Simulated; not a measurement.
# KCaF3 (Pm-3m): a soft mode frozen in

Wanted: the energy along a soft mode of KCaF3 (Pm-3m) and the structure at the end.

Main program and level: unnamed code; DFT PBEsol, scalar-relativistic, plane waves, PAW; PAW set soft_1.

Report form: the programs' logs are mostly left out.

### Step 1. Set-up

It takes space group Pm-3m (No. 221, cubic). The conventional cell has a = 4.407 Å, b = 4.407 Å, c = 4.407 Å, α = 90.00°, β = 90.00°, γ = 90.00°. Nearest to K lie 12 F at 3.12 Å. Ca has 6 F at 2.20 Å nearest. Nearest to F lie 2 Ca at 2.20 Å and 4 K at 3.12 Å. Farther neighbours and most contacts between anions are not listed.

### Step 2. Phonons on a q mesh

The cell comes from relaxations at this level that are not shown. Stability and thermal properties need the whole zone. Linear response on a 4×4×4 q mesh gives force constants as far as a supercell of that size would, and the tensors from the zone-centre run are typed in so that the long-range dipole term is interpolated apart.

File input.yaml:

```yaml
crystal:
  lattice:
    - [4.4069609864, 0.0, 0.0]
    - [0.0, 4.4069609864, 0.0]
    - [0.0, 0.0, 4.4069609864]
  atoms:
    - { symbol: K, position: [0.5, 0.5, 0.5] }
    - { symbol: Ca, position: [0.0, 0.0, 0.0] }
    - { symbol: F, position: [0.0, 0.5, 0.0] }
    - { symbol: F, position: [0.0, 0.0, 0.5] }
    - { symbol: F, position: [0.5, 0.0, 0.0] }
kpoints:
  mp_grid: { grid: [8, 8, 8] }
hamiltonian:
  xc: pbesol
  pseudopotentials: { kind: paw, paw: { folder: soft_1 }, xc_functional: pbe }
scf:
  occupations: { method: fixed }
output:
  eigenvalues: true
phonons:
  method: dfpt
  qmesh: [4, 4, 4]
  temperatures: { t_max: 1000, t_step: 50 }
  qpath:
    path:
      - [[0.0, 0.0, 0.0], [0.0, 0.5, 0.0], [0.5, 0.5, 0.0], [0.0, 0.0, 0.0], [0.5, 0.5, 0.5], [0.0, 0.5, 0.0]]
      - [[0.5, 0.5, 0.5], [0.5, 0.5, 0.0]]
    npoints: 10
  non_analytic_term:
    high_frequency_dielectric_tensor: [[2.0829, 0.0, 0.0], [0.0, 2.0829, 0.0], [0.0, 0.0, 2.0829]]
    born_effective_charges:
      - { species: K, tensor: [[1.1857, 0.0, 0.0], [0.0, 1.1857, 0.0], [0.0, 0.0, 1.1857]] }
      - { species: Ca, tensor: [[2.3294, 0.0, 0.0], [0.0, 2.3294, 0.0], [0.0, 0.0, 2.3294]] }
      - { species: F, tensor: [[-0.9114, 0.0, 0.0], [0.0, -1.6924, 0.0], [0.0, 0.0, -0.9114]] }
      - { species: F, tensor: [[-0.9114, 0.0, 0.0], [0.0, -0.9114, 0.0], [0.0, 0.0, -1.6924]] }
      - { species: F, tensor: [[-1.6924, 0.0, 0.0], [0.0, -0.9114, 0.0], [0.0, 0.0, -0.9114]] }
    source: "zone-centre run at this cell"
```

On the command line:

```
dft run input.yaml --threads 4 --pin off --max-ram 10240MiB --backend cpu --events-out ev --progress --plain --runs-dir out
```

Elapsed: 12 min, on 4 threads of Arm Neoverse V1, shared host; peak memory 2.5 GiB.

This step gave:

* gap on the k-mesh: 6.257 eV
* volume per atom: 17.12 Å³
* sum-rule residual before enforcement: 8.75e-4 eV/Å²
* lowest frequency on the path: -97.05 cm⁻¹
* point group: m-3m
* highest frequency on the path or at a solved wavevector: 511.1 cm⁻¹
* highest optical mode at the zone centre (no LO-TO term): 421.5 cm⁻¹
* lowest optical zone-centre mode: -49.39 cm⁻¹
* lowest mode on the q mesh (acoustic modes at Γ apart): -97.05 cm⁻¹

Frequencies (cm⁻¹) solved at each irreducible wavevector; negative means imaginary. Frequencies by wavevector, by row:

```
q in reciprocal lattice units  star  mode 1  mode 2  mode 3  mode 4  mode 13  mode 14  mode 15
                        0 0 0     1   -49.4   -49.4   -49.4       0    421.5    421.5    421.5
                     0 0 0.25     6   -42.8   -42.8    29.6    29.6    421.2    421.2    490.2
                     0 0 -0.5     3   -32.8   -32.8    27.2    27.2      421      421    448.7
                  0 0.25 0.25    12   -58.5   -32.2   -31.6    49.1    409.1      421    493.9
                  0 0.25 -0.5    12   -69.1   -33.6      -7    15.1    398.5    420.8    473.3
                  0 -0.5 -0.5     3   -95.8   -52.3   -52.3    35.2    383.6    420.5      470
               0.25 0.25 0.25     8   -55.4   -52.4   -52.4    24.9    408.8    408.8    499.1
               0.25 0.25 -0.5    12   -72.5   -63.9   -40.9   -29.9    394.5    408.5    487.5
               0.25 -0.5 -0.5     6   -96.4   -68.7   -68.7    -7.2    383.4    402.4    485.5
               -0.5 -0.5 -0.5     1     -97     -97     -97   -30.2    383.3    383.3    486.2
```

Interpolated from a 4×4×4 q mesh, with the LO-TO term (at Γ the limit along the path; where Γ stands inside the path, tables give the limit on arrival). Phonon branches along the path, in cm⁻¹:

| point | branch 1 | branch 2 | branch 3 | branch 4 | branch 12 | branch 13 | branch 14 | branch 15 |
| --- | --- | --- | --- | --- | --- | --- | --- | --- |
| Γ | -49 | -49 | 0 | 0 | 219 | 422 | 422 | 511 |
| halfway | -43 | -43 | 30 | 30 | 270 | 421 | 421 | 490 |
| X | -33 | -33 | 27 | 27 | 348 | 421 | 421 | 449 |
| halfway | -69 | -34 | -7 | 15 | 334 | 398 | 421 | 473 |
| M | -96 | -52 | -52 | 35 | 319 | 384 | 420 | 470 |
| halfway | -58 | -32 | -32 | 49 | 266 | 409 | 421 | 494 |
| Γ | -49 | -49 | 0 | 0 | 219 | 422 | 422 | 511 |
| halfway | -55 | -52 | -52 | 25 | 262 | 409 | 409 | 499 |
| R | -97 | -97 | -97 | -30 | 303 | 383 | 383 | 486 |
| halfway | -72 | -64 | -41 | -30 | 323 | 394 | 408 | 488 |
| X | -33 | -33 | 27 | 27 | 348 | 421 | 421 | 449 |
| jump to R | -97 | -97 | -97 | -30 | 303 | 383 | 383 | 486 |
| halfway | -96 | -69 | -69 | -7 | 312 | 383 | 402 | 486 |
| M | -96 | -52 | -52 | 35 | 319 | 384 | 420 | 470 |

Symmetry leaves 10 wavevectors to solve. The lowest mode among them, the acoustic zeros apart, lies at q = (-0.5, -0.5, -0.5) and is imaginary, 97.0i cm⁻¹, so the energy falls along it.

### Step 3. The mode frozen in, largest atomic shift 0 Å

The mode followed lies at q = (-0.5, -0.5, -0.5) with frequency 97.0i cm⁻¹ and is 3-fold degenerate, the softest among the wavevectors solved. At small amplitude the distorted cell has space group no. 167 by a symmetry search on the positions. The undistorted cell that holds it gives the zero of energy on the same k mesh.

System of this step: KCaF3. The structure is cubic, space group Pm-3m (No. 221). The conventional cell has a = 4.407 Å, b = 4.407 Å, c = 4.407 Å, α = 90.00°, β = 90.00°, γ = 90.00°. Nearest to K lie 12 F at 3.12 Å. Nearest to Ca lie 6 F at 2.20 Å. F has 2 Ca at 2.20 Å and 4 K at 3.12 Å nearest. Farther neighbours and most contacts between anions are not listed.

File input.yaml:

```yaml
crystal:
  lattice:
    - [4.4069609864, 4.4069609864, 0.0]
    - [4.4069609864, 0.0, 4.4069609864]
    - [4.4069609864, 0.0, -4.4069609864]
  atoms:
    - { symbol: K, position: [0.5, 0.25, 0.75] }
    - { symbol: K, position: [0.5, 0.75, 0.25] }
    - { symbol: Ca, position: [0.0, 0.0, 0.0] }
    - { symbol: Ca, position: [0.0, 0.5, 0.5] }
    - { symbol: F, position: [0.5, 0.75, 0.75] }
    - { symbol: F, position: [0.5, 0.25, 0.25] }
    - { symbol: F, position: [0.0, 0.25, 0.75] }
    - { symbol: F, position: [0.0, 0.75, 0.25] }
    - { symbol: F, position: [0.0, 0.25, 0.25] }
    - { symbol: F, position: [0.0, 0.75, 0.75] }
kpoints:
  mp_grid: { grid: [6, 6, 6] }
hamiltonian:
  xc: pbesol
  pseudopotentials: { kind: paw, paw: { folder: soft_1 }, xc_functional: pbe }
scf:
  occupations: { method: gaussian, width: 0.02 }
output:
  forces: true
  stress: true
  eigenvalues: true
```

Elapsed: 3 s, on 4 threads; peak memory 0.55 GiB.

This step gave:

* pressure: -0.002238 GPa
* energy from the undistorted cell: 0 meV/atom

At this level the gap is 6.26 eV on the k-mesh of the self-consistent run, which can miss the band edges.

### Step 4. The mode frozen in, largest atomic shift 0.45 Å

The atoms are moved along the unstable eigenvector, the largest shift by 0.45 Å, with the cell fixed.

input.yaml, the sections that differ from step 3:

```yaml
crystal:
  lattice:
    - [4.4069609864, 4.4069609864, 0.0]
    - [4.4069609864, 0.0, 4.4069609864]
    - [4.4069609864, 0.0, -4.4069609864]
  atoms:
    - { symbol: K, position: [0.5, 0.25, 0.75] }
    - { symbol: K, position: [0.5, 0.75, 0.25] }
    - { symbol: Ca, position: [0.0, 0.0, 0.0] }
    - { symbol: Ca, position: [0.0, 0.5, 0.5] }
    - { symbol: F, position: [0.5, 0.82220351, 0.75] }
    - { symbol: F, position: [0.5, 0.17779649, 0.25] }
    - { symbol: F, position: [-0.07220351, 0.32220351, 0.82220351] }
    - { symbol: F, position: [0.07220351, 0.67779649, 0.17779649] }
    - { symbol: F, position: [-0.07220351, 0.25, 0.32220351] }
    - { symbol: F, position: [0.07220351, 0.75, 0.67779649] }
# kpoints, hamiltonian, scf, output: as in step 3
```

The job ended after 5.3 s (4 threads; peak memory 0.62 GiB).

Numbers from this step:

| Item | Value |
| --- | --- |
| pressure | -1.488 GPa |
| gap on the k-mesh | 6.483 eV |
| energy from the undistorted cell | -19.65 meV/atom |

The energy, extrapolated to zero smearing, is -19.65 meV/atom against the undistorted cell.

The run ends at a pressure of -1.49 GPa, with forces up to 0.0040 eV/Å.

### Step 5. Energy along the mode, all amplitudes (two of the runs are shown above)

An imaginary frequency means negative curvature, so the energy should fall and then rise again as anharmonic terms take over.

This step gave:

- depth at the lowest point sampled: 19.65 meV/atom
- largest atomic shift at that point: 0.45 Å

Table of energy from the parent by largest atomic shift:

```
largest atomic shift (Å)  energy from the parent (meV/atom)
                   0.000                                  0
                   0.040                             -0.315
                   0.080                              -1.24
                   0.140                              -3.68
                   0.220                              -8.38
                   0.320                              -15.0
                   0.450                              -19.6
                   0.600                               -6.9
```

Displacement at unit largest shift by atom:

```csv
atom,x (Å),y (Å),z (Å),size
K1,0.000,0.000,0.000,0.000
K2,0.000,0.000,0.000,0.000
Ca3,0.000,0.000,0.000,0.000
Ca4,0.000,0.000,0.000,0.000
F5,0.707,0.000,0.707,1.000
F6,-0.707,0.000,-0.707,1.000
F7,0.707,-0.707,0.000,1.000
F8,-0.707,0.707,0.000,1.000
F9,0.000,-0.707,-0.707,1.000
F10,0.000,0.707,0.707,1.000
```

The lowest of the steps tried is at 0.45 Å, 19.6 meV/atom below the parent; the bottom of the well need not coincide with a step.

### Step 6. Relaxation from the frozen mode

Starting from the lowest point found, all atoms and the cell are let go, so that strain and other modes of the same symmetry can join in.

input.yaml, as its differences from that of step 4:

```diff
@@ -22,3 +22,3 @@
 scf:
-  occupations: { method: gaussian, width: 0.02 }
+  occupations: { method: fixed }
 output:
@@ -27 +27,6 @@
   eigenvalues: true
+relax:
+  adjacent_minimum: "off"
+  f_tol: 0.002
+  max_steps: 120
+  cell: { stress_tol: 0.03 }
```

It took 27 s on 4 threads; peak memory 0.65 GiB.

The steps of the relaxation:

```
step  energy less that of the first step (eV)  largest force component (eV/Å)  pressure (GPa)  volume (Å³)
   1                                   0.0000                          0.0029           -1.49       171.18
   2                                  -0.0318                          0.0013           -0.10       166.47
   3                                  -0.0325                          0.0009            0.01       166.10
  4*                                  -0.0264                          0.0009           -0.09       166.10
   5                                  -0.0269                          0.0001            0.00       165.79
  6*                                  -0.0265                          0.0001            0.00       165.79
```

Relaxation steps marked * repeat the geometry before them on a plane-wave basis chosen anew for their cell, so energy and pressure can jump there.

Forces are held to the 12 operations that the run works with; a distortion that breaks them can't arise in this run.

```csv
"conventional cell, symmetrised",before,after,change
a (Å),6.232,6.192,-0.6 %
b (Å),6.232,6.192,-0.6 %
c (Å),15.266,14.978,-1.9 %
volume (Å³/atom),17.12,16.58,-3.1 %
```

The atoms that moved most (Å, as changes of fractional coordinates times the final cell):

```
atom      dx      dy      dz  length
  F5   0.012   0.000   0.012   0.018
  F6  -0.012   0.000  -0.012   0.018
  F9   0.000  -0.012  -0.012   0.018
 F10   0.000   0.012   0.012   0.018
  F7   0.012  -0.012   0.000   0.018
  F8  -0.012   0.012   0.000   0.018
```

The relaxed structure:

```cif
data_structure
_symmetry_space_group_name_H-M 'P 1'
_symmetry_Int_Tables_number 1
_cell_length_a 6.1406
_cell_length_b 6.1923
_cell_length_c 6.1406
_cell_angle_alpha 90.000
_cell_angle_beta 60.558
_cell_angle_gamma 59.721
_cell_volume 165.79
loop_
_atom_site_label
_atom_site_type_symbol
_atom_site_fract_x
_atom_site_fract_y
_atom_site_fract_z
_atom_site_occupancy
K1 K 0.50000 0.25000 0.75000 1
K2 K 0.50000 0.75000 0.25000 1
Ca3 Ca 0.00000 0.00000 0.00000 1
Ca4 Ca 0.00000 0.50000 0.50000 1
F5 F 0.50000 0.82505 0.75000 1
F6 F 0.50000 0.17495 0.25000 1
F7 F 0.92495 0.32505 0.82505 1
F8 F 0.07505 0.67495 0.17495 1
F9 F 0.92495 0.25000 0.32505 1
F10 F 0.07505 0.75000 0.67495 1
```

Numbers from this step:

* pressure: -0.002760 GPa
* gap on the k-mesh: 6.643 eV
* volume per atom: 16.58 Å³

The distorted start has space group R-3c; the relaxation ends in R-3c.

### Step 7. The new phase in its own primitive cell

The relaxed structure is symmetrised, reduced to its primitive cell and relaxed tightly, as its phonons need.

input.yaml, the sections that differ from step 6:

```yaml
crystal:
  lattice:
    - [3.0961567541, 1.7875669354, 4.9925171208]
    - [-3.0961567541, 1.7875669354, 4.9925171208]
    - [0.0, -3.5751338709, 4.9925171208]
  atoms:
    - { symbol: K, position: [0.75, 0.75, 0.75] }
    - { symbol: K, position: [0.25, 0.25, 0.25] }
    - { symbol: Ca, position: [0.5, 0.5, 0.5] }
    - { symbol: Ca, position: [0.0, 0.0, 0.0] }
    - { symbol: F, position: [0.3250498235, 0.75, 0.1749501765] }
    - { symbol: F, position: [0.6749501765, 0.25, 0.8250498235] }
    - { symbol: F, position: [0.8250498235, 0.6749501765, 0.25] }
    - { symbol: F, position: [0.1749501765, 0.3250498235, 0.75] }
    - { symbol: F, position: [0.75, 0.1749501765, 0.3250498235] }
    - { symbol: F, position: [0.25, 0.8250498235, 0.6749501765] }
relax:
  adjacent_minimum: "off"
  f_tol: 0.001
  max_steps: 60
  cell: { stress_tol: 0.01 }
# kpoints, hamiltonian, scf, output: as in step 6
```

Run time: 11 s. Hardware: 4 threads; peak memory 0.63 GiB; 41 s of CPU time.

Little changed from the start: no atom moved by 0.005 Å and no cell edge by 0.1 %.

Numbers from this step:

| Quantity | Value |
| --- | --- |
| pressure | -0.002757 GPa |
| direct gap on mesh | 6.676 eV |

The largest force component left is 0.21 meV/Å and the pressure is -0.003 GPa, within the tolerances set. The cell now holds 16.58 Å³/atom.

[end of part 1 of 2]

[Logs are printed without paths, hosts, clocks, repeated set-up lines and the standing remarks that a program may print on its own settings, such as how far it seeks lower states.]

[Hosts, paths, dates, database ids (printed as entryN), source tags and the programs' standing remarks are cut or masked in the printed files.]
